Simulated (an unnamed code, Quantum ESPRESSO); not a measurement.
## Mode couplings of MnPd (Pm-3m) in a second program

Wanted: phonons, linewidths and couplings of MnPd (Pm-3m) from a second program.

Method: DFT PBEsol, scalar-relativistic, plane waves, PAW, in the first sound run; inputs show where later runs differ, in the unnamed code and Quantum ESPRESSO 7.5.

## (1) The starting structure

It takes space group Pm-3m (No. 221, cubic). Conventional cell: a = 3.110 Å, b = 3.110 Å, c = 3.110 Å, α = 90.00°, β = 90.00°, γ = 90.00°. Mn has 8 Pd at 2.69 Å nearest. Nearest to Pd lie 8 Mn at 2.69 Å. Farther neighbours are not listed.

## (2) Relaxing cell and atoms

Lattice constant and positions set the bands and the force constants, so the cell is relaxed first.

Contents of input.yaml:

```yaml
crystal:
  lattice:
    - [3.11012508, 0.0, 0.0]
    - [0.0, 3.11012508, 0.0]
    - [0.0, 0.0, 3.11012508]
  atoms:
    - { symbol: Mn, position: [0.0, 0.0, 0.0], spin: 4.32 }
    - { symbol: Pd, position: [0.5, 0.5, 0.5], spin: 0.38 }
kpoints:
  mp_grid: { grid: [10, 10, 10] }
hamiltonian:
  xc: pbesol
scf:
  occupations: { method: gaussian, width: 0.1 }
output:
  forces: true
  stress: true
  eigenvalues: true
  populations: true
magnetization:
  spin_polarized: true
relax:
  adjacent_minimum: "off"
  f_tol: 0.005
  max_steps: 80
  cell: { stress_tol: 0.05 }
```

On the command line:

```console
$ dft run input.yaml --threads 4 --pin off --max-ram 8192MiB --backend cpu --events-out ev --progress --plain --runs-dir out
```

Numbers of over 12 decimals in the logs are rounded to 6 here.

Log:

```text
[the first part of the log is left out]
  E_ewald      = -4668.166410
  E_core_change = 0.472174  (= ΣΔE_core)
  E_smearing   = -0.004036  (= −TS)
  E_closure    = -0.000000  (closes the sum)
  Σ components = -10775.540201   (vs F -10775.540201, Δ=0.00e0)
--- Forces (eV/Å), atoms counted from 1 ---
  atom   1  Mn     0.00000000     0.00000000     0.00000000
  atom   2  Pd     0.00000000     0.00000000    -0.00000000
  max |Σ_I F_I| component: 6.25e-30 eV/Å
--- Stress (GPa, compression-positive) ---
        0.007240       0.000000      -0.000000
       -0.000000       0.007240      -0.000000
       -0.000000      -0.000000       0.007240
  P = ⅓ Tr σ = 0.0072 GPa (0.072 kbar)
--- Band table (eV; the first three rows and the last of 112) ---
  k-point 0 ↑: bands = ["-66.9357", "-62.9970", "-32.6734", "-32.6734", "-32.6734", "-31.8234", "-31.8234", "-31.8234", "9.6191", "12.3154", "12.3154", "14.5964", "14.5964", "14.5964", "16.1789", "16.1789", "17.2199", "17.2199", "17.2199", "25.6684", "25.6684", "25.6684", "32.4512"]
  k-point 1 ↑: bands = ["-66.9353", "-62.9968", "-32.6778", "-32.6711", "-32.6711", "-31.8294", "-31.8251", "-31.8251", "9.8049", "12.3957", "12.4169", "14.5908", "14.5908", "14.6537", "16.0813", "16.2166", "17.0341", "17.0341", "17.1511", "24.6511", "26.0679", "26.0679", "32.3762"]
  k-point 2 ↑: bands = ["-66.9342", "-62.9962", "-32.6893", "-32.6649", "-32.6649", "-31.8453", "-31.8295", "-31.8295", "10.3409", "12.6298", "12.6869", "14.5854", "14.5854", "14.8209", "15.8014", "16.3239", "16.5840", "16.5840", "16.9539", "22.6203", "27.1530", "27.1530", "32.1707"]
  k-point 55 ↓: bands = ["-66.5944", "-58.7898", "-32.3774", "-32.3774", "-32.3774", "-27.7599", "-27.7599", "-27.7599", "13.5740", "13.5740", "13.5740", "16.7376", "16.7376", "17.0175", "17.0175", "17.0175", "20.5181", "20.5181", "26.4880", "26.4880", "26.4880", "26.4992", "26.7336"]
--- Relaxed structure (4 steps of the walk, 4 accepted, 1 SCFs on fresh bases) ---
  F+E_penalty+E_count = -10775.54020144 eV   max|allowed force component| = 3.188e-30 eV/Å   (the final SCF, on the basis selected at the relaxed cell)
  cell:  # Å, volume = 28.9440 Å³
    - [3.070337, 0, 0]
    - [0, 3.070337, 0]
    - [0, 0, 3.070337]
  atoms:
    - { symbol: Mn, position: [0, 0, 0] }
    - { symbol: Pd, position: [0.5, 0.5, 0.5] }
--- Löwdin populations: 2 sites ---
  site symbol       q [e]    m [muB]
     0     Mn     14.9481     4.1147
     1     Pd     17.3944     0.3595
  spilling = 0.019923 (of n_electrons = 33.000000)
```

Wall time 7.2 s (4 threads of Arm Neoverse V2, shared host); peak memory 0.36 GiB.

Step by step:

```csv
step,energy less that of the first step (eV),largest force component (eV/Å),pressure (GPa),volume (Å³)
1,0.0000,0.0000,-5.52,30.08
2,-0.0171,0.0000,2.64,28.48
3,-0.0207,0.0000,-0.19,28.98
4,-0.0207,0.0000,-0.01,28.94
5,-0.0204,0.0000,0.01,28.94
```

The log counts 1 steps on a newly chosen plane-wave basis, not all of them marked here; energy and pressure can jump at such steps.

```csv
"conventional cell, symmetrised",before,after,change
a (Å),3.110,3.070,-1.3 %
b (Å),3.110,3.070,-1.3 %
c (Å),3.110,3.070,-1.3 %
volume (Å³/atom),15.04,14.47,-3.8 %
```

Final coordinates:

```
Mn Pd
1.0
     3.07034    0.00000    0.00000
     0.00000    3.07034    0.00000
     0.00000    0.00000    3.07034
Mn Pd
1 1
Direct
  0.00000 0.00000 0.00000
  0.50000 0.50000 0.50000
```

Numbers from this step:

| Property | Result |
| --- | --- |
| magnetization | 4.429 μB |
| absolute magnetization | 4.478 μB |
| site moments | 3.880, 0.3822 μB |
| pressure | 0.007240 GPa |
| volume per atom | 14.47 Å³ |
| metallic on mesh | yes |
| gap on the k-mesh | 0 eV |

The largest force is now zero by symmetry and the largest stress component 0.0072 GPa.

## (3) Second program, ground state

ph.x needs a tightly converged ground state on the same k mesh; the cell is that of the step before.

This step: DFT PBEsol, scalar-relativistic, plane waves, GBRV ultrasoft pseudopotentials (Quantum ESPRESSO 7.5).

Contents of pw.in:

```
&CONTROL
  calculation = 'scf'
  prefix      = 'x'
  outdir      = './tmp'
  pseudo_dir  = './pseudo'
  tprnfor     = .true.
  tstress     = .true.
/
&SYSTEM
  ibrav                     = 1
  celldm(1)                 = 5.80209588
  nat                       = 2
  ntyp                      = 2
  ecutwfc                   = 52.0
  ecutrho                   = 416.0
  occupations               = 'smearing'
  smearing                  = 'fd'
  degauss                   = 0.00734986
  nbnd                      = 26
  nspin                     = 2
  starting_magnetization(1) = 0.285
  starting_magnetization(2) = 0.026
/
&ELECTRONS
  conv_thr    = 1.0d-11
  mixing_beta = 0.5
/
ATOMIC_SPECIES
 Mn     54.9380  Mn.upf
 Pd    106.4200  Pd.upf
ATOMIC_POSITIONS crystal
 Mn     0.000000000   0.000000000   0.000000000
 Pd     0.500000000   0.500000000   0.500000000
K_POINTS automatic
 6 6 6 0 0 0
```

On the command line:

```console
$ OMP_NUM_THREADS=1 mpirun -n 4 pw.x -nk 4 -in pw.in > pw.x.log
```

Log:

```text
Program PWSCF v.7.5

     This program is part of the open-source Quantum ESPRESSO suite
     for quantum simulation of materials; please cite
         "P. Giannozzi et al., J. Phys.:Condens. Matter 21 395502 (2009);
         "P. Giannozzi et al., J. Phys.:Condens. Matter 29 465901 (2017);
         "P. Giannozzi et al., J. Chem. Phys. 152 154105 (2020);
     in publications or presentations arising from this work. More details at

     G-vector sticks info
     --------------------
     sticks:   dense  smooth     PW     G-vecs:    dense   smooth      PW
     Sum        1109     553    177                28017     9843    1791

     Using Slab Decomposition

     bravais-lattice index     =            1
     lattice parameter (alat)  =       5.8021  a.u.
     unit-cell volume          =     195.3236 (a.u.)^3
     number of atoms/cell      =            2
     number of atomic types    =            2
     number of electrons       =        31.00
     number of Kohn-Sham states=           26
     kinetic-energy cutoff     =      52.0000  Ry
     charge density cutoff     =     416.0000  Ry
     scf convergence threshold =      1.0E-11
     mixing beta               =       0.5000
     number of iterations used =            8  plain     mixing
     Exchange-correlation= SLA  PW   PSX  PSC
                           (   1   4  10   8   0   0   0)

     celldm(1)=   5.802096  celldm(2)=   0.000000  celldm(3)=   0.000000
     celldm(4)=   0.000000  celldm(5)=   0.000000  celldm(6)=   0.000000

     crystal axes: (cart. coord. in units of alat)
               a(1) = (   1.000000   0.000000   0.000000 )
               a(2) = (   0.000000   1.000000   0.000000 )
               a(3) = (   0.000000   0.000000   1.000000 )

     reciprocal axes: (cart. coord. in units 2 pi/alat)
               b(1) = (  1.000000  0.000000  0.000000 )
               b(2) = (  0.000000  1.000000  0.000000 )
               b(3) = (  0.000000  0.000000  1.000000 )

     PseudoPot. # 1 for Mn read from file:
     ./pseudo/Mn.upf
     Pseudo is Ultrasoft + core correction, Zval = 15.0
     Using radial grid of  859 points,  6 beta functions with:
                l(1) =   0
                l(2) =   0
                l(3) =   1
                l(4) =   1
                l(5) =   2
                l(6) =   2
     Q(r) pseudized with  8 coefficients,  rinner =    0.950   0.950   0.950
                                                       0.950   0.950

     PseudoPot. # 2 for Pd read from file:
     ./pseudo/Pd.upf
     Pseudo is Ultrasoft + core correction, Zval = 16.0
     Using radial grid of  887 points,  6 beta functions with:
                l(1) =   0
                l(2) =   0
                l(3) =   1
                l(4) =   1
                l(5) =   2
                l(6) =   2
     Q(r) pseudized with  8 coefficients,  rinner =    1.130   1.130   1.130
                                                       1.130   1.130

     atomic species   valence    mass     pseudopotential
     Mn               15.00    54.93800     Mn( 1.00)
     Pd               16.00   106.42000     Pd( 1.00)

     Starting magnetic structure
     atomic species   magnetization
     Mn              0.285
     Pd              0.026

     48 Sym. Ops., with inversion, found

   Cartesian axes

     site n.     atom                  positions (alat units)
         1        Mn     tau(   1) = (   0.0000000   0.0000000   0.0000000  )
         2        Pd     tau(   2) = (   0.5000000   0.5000000   0.5000000  )

     number of k points=    20  Fermi-Dirac smearing, width (Ry)=  0.0073
                       cart. coord. in units 2pi/alat
        k(    1) = (   0.0000000   0.0000000   0.0000000), wk =   0.0046296
        k(    2) = (   0.0000000   0.0000000   0.1666667), wk =   0.0277778
        k(    3) = (   0.0000000   0.0000000   0.3333333), wk =   0.0277778
        k(    4) = (   0.0000000   0.0000000  -0.5000000), wk =   0.0138889
        k(    5) = (   0.0000000   0.1666667   0.1666667), wk =   0.0555556
        k(    6) = (   0.0000000   0.1666667   0.3333333), wk =   0.1111111
        k(    7) = (   0.0000000   0.1666667  -0.5000000), wk =   0.0555556
        k(    8) = (   0.0000000   0.3333333   0.3333333), wk =   0.0555556
        k(    9) = (   0.0000000   0.3333333  -0.5000000), wk =   0.0555556
        k(   10) = (   0.0000000  -0.5000000  -0.5000000), wk =   0.0138889
        k(   11) = (   0.1666667   0.1666667   0.1666667), wk =   0.0370370
        k(   12) = (   0.1666667   0.1666667   0.3333333), wk =   0.1111111
        k(   13) = (   0.1666667   0.1666667  -0.5000000), wk =   0.0555556
        k(   14) = (   0.1666667   0.3333333   0.3333333), wk =   0.1111111
        k(   15) = (   0.1666667   0.3333333  -0.5000000), wk =   0.1111111
        k(   16) = (   0.1666667  -0.5000000  -0.5000000), wk =   0.0277778
        k(   17) = (   0.3333333   0.3333333   0.3333333), wk =   0.0370370
        k(   18) = (   0.3333333   0.3333333  -0.5000000), wk =   0.0555556
        k(   19) = (   0.3333333  -0.5000000  -0.5000000), wk =   0.0277778
        k(   20) = (  -0.5000000  -0.5000000  -0.5000000), wk =   0.0046296

     Dense  grid:    28017 G-vectors     FFT dimensions: (  40,  40,  40)

     Smooth grid:     9843 G-vectors     FFT dimensions: (  27,  27,  27)

     Check: negative core charge=   -0.000023
     Generating pointlists ...
     new r_m :   0.3572 (alat units)  2.0727 (a.u.) for type    1
     new r_m :   0.3572 (alat units)  2.0727 (a.u.) for type    2

     Initial potential from superposition of free atoms

     starting charge      29.9999, renormalised to      31.0000

     negative rho (up, down):  3.675E-02 3.500E-02
     Starting wfcs are   25 randomized atomic wfcs +    1 random wfcs

     Self-consistent Calculation

     iteration #  1     ecut=    52.00 Ry     beta= 0.50
     Davidson diagonalization with overlap
     ethr =  1.00E-02,  avg # of iterations =  4.3

     negative rho (up, down):  3.635E-02 3.518E-02

     total energy              =    -408.10439178 Ry
     estimated scf accuracy    <       3.70315624 Ry

     total magnetization       =     4.00 Bohr mag/cell
     absolute magnetization    =     4.00 Bohr mag/cell

     iteration #  2     ecut=    52.00 Ry     beta= 0.50
     Davidson diagonalization with overlap
     ethr =  1.00E-02,  avg # of iterations =  2.1

     negative rho (up, down):  3.704E-02 3.608E-02

     total energy              =    -408.70901760 Ry
[...]
total energy              =    -409.73307378 Ry
     estimated scf accuracy    <          1.7E-10 Ry

     total magnetization       =     4.37 Bohr mag/cell
     absolute magnetization    =     4.44 Bohr mag/cell

     iteration # 13     ecut=    52.00 Ry     beta= 0.50
     Davidson diagonalization with overlap
     ethr =  5.49E-13,  avg # of iterations =  2.0

     negative rho (up, down):  3.703E-02 3.675E-02

     Magnetic moment per site  (integrated on atomic sphere of radius R)
     atom   1 (R=0.357)  charge= 13.4718  magn=  3.8681
     atom   2 (R=0.357)  charge= 14.2620  magn=  0.3589

     End of self-consistent calculation

 ------ SPIN UP ------------

          k = 0.0000 0.0000 0.0000 (  1237 PWs)   bands (ev):

   -63.6775 -33.3246 -33.3246 -33.3246 -32.4929 -32.4929 -32.4929   9.0133
    11.7188  11.7188  13.9899  13.9899  13.9899  15.5817  15.5817  16.6101
    16.6101  16.6101  25.1243  25.1243  25.1243  31.8710  31.8710  33.6992
    37.0854  37.0854

          k = 0.0000 0.0000 0.1667 (  1253 PWs)   bands (ev):

   -63.6768 -33.3360 -33.3185 -33.3185 -32.5088 -32.4973 -32.4973   9.5211
    11.9390  11.9862  13.9794  13.9794  14.1472  15.3175  15.6836  16.1431
    16.1431  16.4238  22.7591  26.1842  26.1842  31.7199  32.4336  36.0837
    36.1308  37.1791

          k = 0.0000 0.0000 0.3333 (  1233 PWs)   bands (ev):

   -63.6753 -33.3588 -33.3059 -33.3059 -32.5403 -32.5065 -32.5065  10.8532
    12.5114  12.5384  14.0157  14.0157  14.5805  14.6266  15.3047  15.3047
    15.9328  15.9783  19.2743  28.7613  28.7613  31.3774  32.5068  35.0769
    35.4492  35.4492

          k = 0.0000 0.0000-0.5000 (  1238 PWs)   bands (ev):

   -63.6746 -33.3701 -33.2995 -33.2995 -32.5560 -32.5112 -32.5112  11.9875
    12.5844  13.1065  14.0113  14.1082  14.1082  14.8623  14.8623  15.0436
    15.4408  16.6766  17.0265  31.1914  31.8432  31.8432  32.3017  32.3017
    33.2736  33.4958

          k = 0.0000 0.1667 0.1667 (  1253 PWs)   bands (ev):

   -63.6760 -33.3432 -33.3232 -33.3134 -32.5205 -32.5005 -32.4984   9.9894
    12.1173  12.2614  13.6992  13.9148  14.5319  15.3677  15.4588  15.6091
    15.7274  16.6823  23.1432  24.1186  27.0480  31.7999  34.2540  34.5170
    36.3370  37.2133

          k = 0.0000 0.1667 0.3333 (  1231 PWs)   bands (ev):

   -63.6746 -33.3654 -33.3254 -33.3033 -32.5375 -32.5070 -32.5064  11.1424
[...]
35.8179  35.8816

          k = 0.0000 0.1667-0.5000 (  1240 PWs)   bands (ev):

[...]
33.7191  36.7570

          k = 0.0000 0.3333 0.3333 (  1242 PWs)   bands (ev):

[...]
35.7307  38.3855

          k = 0.0000 0.3333-0.5000 (  1232 PWs)   bands (ev):

[...]
33.9183  39.4416

          k = 0.0000-0.5000-0.5000 (  1228 PWs)   bands (ev):

[...]
35.2199  38.6982

          k = 0.1667 0.1667 0.1667 (  1244 PWs)   bands (ev):

[...]
35.1558  36.3966

          k = 0.1667 0.1667 0.3333 (  1235 PWs)   bands (ev):

[...]
35.5577  36.1557

          k = 0.1667 0.1667-0.5000 (  1250 PWs)   bands (ev):

[...]
36.4094  36.9589

          k = 0.1667 0.3333 0.3333 (  1237 PWs)   bands (ev):

[...]
35.2311  38.8865

          k = 0.1667 0.3333-0.5000 (  1230 PWs)   bands (ev):

[...]
k = 0.1667-0.5000-0.5000 (  1232 PWs)   bands (ev):

[...]
k = 0.3333 0.3333 0.3333 (  1229 PWs)   bands (ev):

[...]
k = 0.3333 0.3333-0.5000 (  1232 PWs)   bands (ev):

[...]
k = 0.3333-0.5000-0.5000 (  1244 PWs)   bands (ev):

[...]
k =-0.5000-0.5000-0.5000 (  1208 PWs)   bands (ev):

[...]
------ SPIN DOWN ----------

          k = 0.0000 0.0000 0.0000 (  1237 PWs)   bands (ev):

[...]
k = 0.0000 0.0000 0.1667 (  1253 PWs)   bands (ev):

[...]
k = 0.0000 0.0000 0.3333 (  1233 PWs)   bands (ev):

[...]
k = 0.0000 0.0000-0.5000 (  1238 PWs)   bands (ev):

[...]
k = 0.0000 0.1667 0.1667 (  1253 PWs)   bands (ev):

[...]
k = 0.0000 0.1667 0.3333 (  1231 PWs)   bands (ev):

[...]
k = 0.0000 0.1667-0.5000 (  1240 PWs)   bands (ev):

[...]
k = 0.0000 0.3333 0.3333 (  1242 PWs)   bands (ev):

[...]
k = 0.0000 0.3333-0.5000 (  1232 PWs)   bands (ev):

[...]
k = 0.0000-0.5000-0.5000 (  1228 PWs)   bands (ev):

[...]
k = 0.1667 0.1667 0.1667 (  1244 PWs)   bands (ev):

[...]
k = 0.1667 0.1667 0.3333 (  1235 PWs)   bands (ev):

[...]
k = 0.1667 0.1667-0.5000 (  1250 PWs)   bands (ev):

[...]
37.4028  37.8788

          k = 0.1667 0.3333 0.3333 (  1237 PWs)   bands (ev):

[...]
35.8109  39.6280

          k = 0.1667 0.3333-0.5000 (  1230 PWs)   bands (ev):

[...]
34.6055  39.8937

          k = 0.1667-0.5000-0.5000 (  1232 PWs)   bands (ev):

[...]
32.6206  40.8674

          k = 0.3333 0.3333 0.3333 (  1229 PWs)   bands (ev):

[...]
34.2371  41.4151

          k = 0.3333 0.3333-0.5000 (  1232 PWs)   bands (ev):

[...]
13.1837  13.3781  14.6807  14.8091  16.5991  16.8134  17.7126  19.4116
    19.7702  22.2198  22.2468  26.7828  26.9362  27.0335  27.0831  31.2976
    31.6405  42.7616

          k = 0.3333-0.5000-0.5000 (  1244 PWs)   bands (ev):

   -59.2886 -33.0272 -33.0272 -33.0077 -28.2741 -28.2741 -28.2628  12.7191
    13.1652  13.1652  14.6792  16.1031  16.6272  16.6272  17.1789  19.6266
    19.9331  23.3289  23.3289  24.8879  25.2393  28.5487  28.6237  28.8478
    28.8478  44.2657

          k =-0.5000-0.5000-0.5000 (  1208 PWs)   bands (ev):

   -59.2878 -33.0241 -33.0241 -33.0241 -28.2753 -28.2753 -28.2753  12.9606
    12.9606  12.9606  16.1163  16.1163  16.4327  16.4327  16.4327  19.9446
    19.9446  25.9093  25.9343  25.9343  25.9343  26.1383  26.1383  26.1383
    26.2712  48.8699

     the Fermi energy is    17.2108 ev

!    total energy              =    -409.73307378 Ry
     estimated scf accuracy    <          6.0E-12 Ry
     smearing contrib. (-TS)   =      -0.00341457 Ry
     internal energy E=F+TS    =    -409.72965921 Ry

     The total energy is F=E-TS. E is the sum of the following terms:
     one-electron contribution =    -142.16358743 Ry
     hartree contribution      =      91.58661802 Ry
     xc contribution           =     -57.59453057 Ry
     ewald contribution        =    -301.55815923 Ry

     total magnetization       =     4.37 Bohr mag/cell
     absolute magnetization    =     4.44 Bohr mag/cell

     convergence has been achieved in  13 iterations

     negative rho (up, down):  3.703E-02 3.675E-02

     Forces acting on atoms (cartesian axes, Ry/au):

     atom    1 type  1   force =     0.00000000    0.00000000    0.00000000
     atom    2 type  2   force =     0.00000000    0.00000000    0.00000000

     Total force =     0.000000     Total SCF correction =     0.000000

     Computing stress (Cartesian axis) and pressure

     negative rho (up, down):  3.703E-02 3.675E-02
          total   stress  (Ry/bohr**3)                   (kbar)     P=        2.61
   0.00001777   0.00000000   0.00000000            2.61        0.00        0.00
   0.00000000   0.00001777   0.00000000            0.00        2.61        0.00
   0.00000000   0.00000000   0.00001777            0.00        0.00        2.61

     Writing all to output data dir ./tmp/x.save/ :
     XML data file, charge density, pseudopotentials, collected wavefunctions

   JOB DONE.
```

Hardware: 4 MPI ranks.

Numbers from this step:

```
pressure      : 0.261 GPa
magnetization : 4.37 μB
```

With these potentials, mesh and smearing the cell is at 0.26 GPa.

(Continued in part 2 of 5.)

[Logs are printed without paths, hosts, clocks, repeated set-up lines and the standing remarks that a program may print on its own settings, such as how far it seeks lower states.]

[Hosts, paths, dates, database ids (printed as entryN), source tags and the programs' standing remarks are cut or masked in the printed files.]
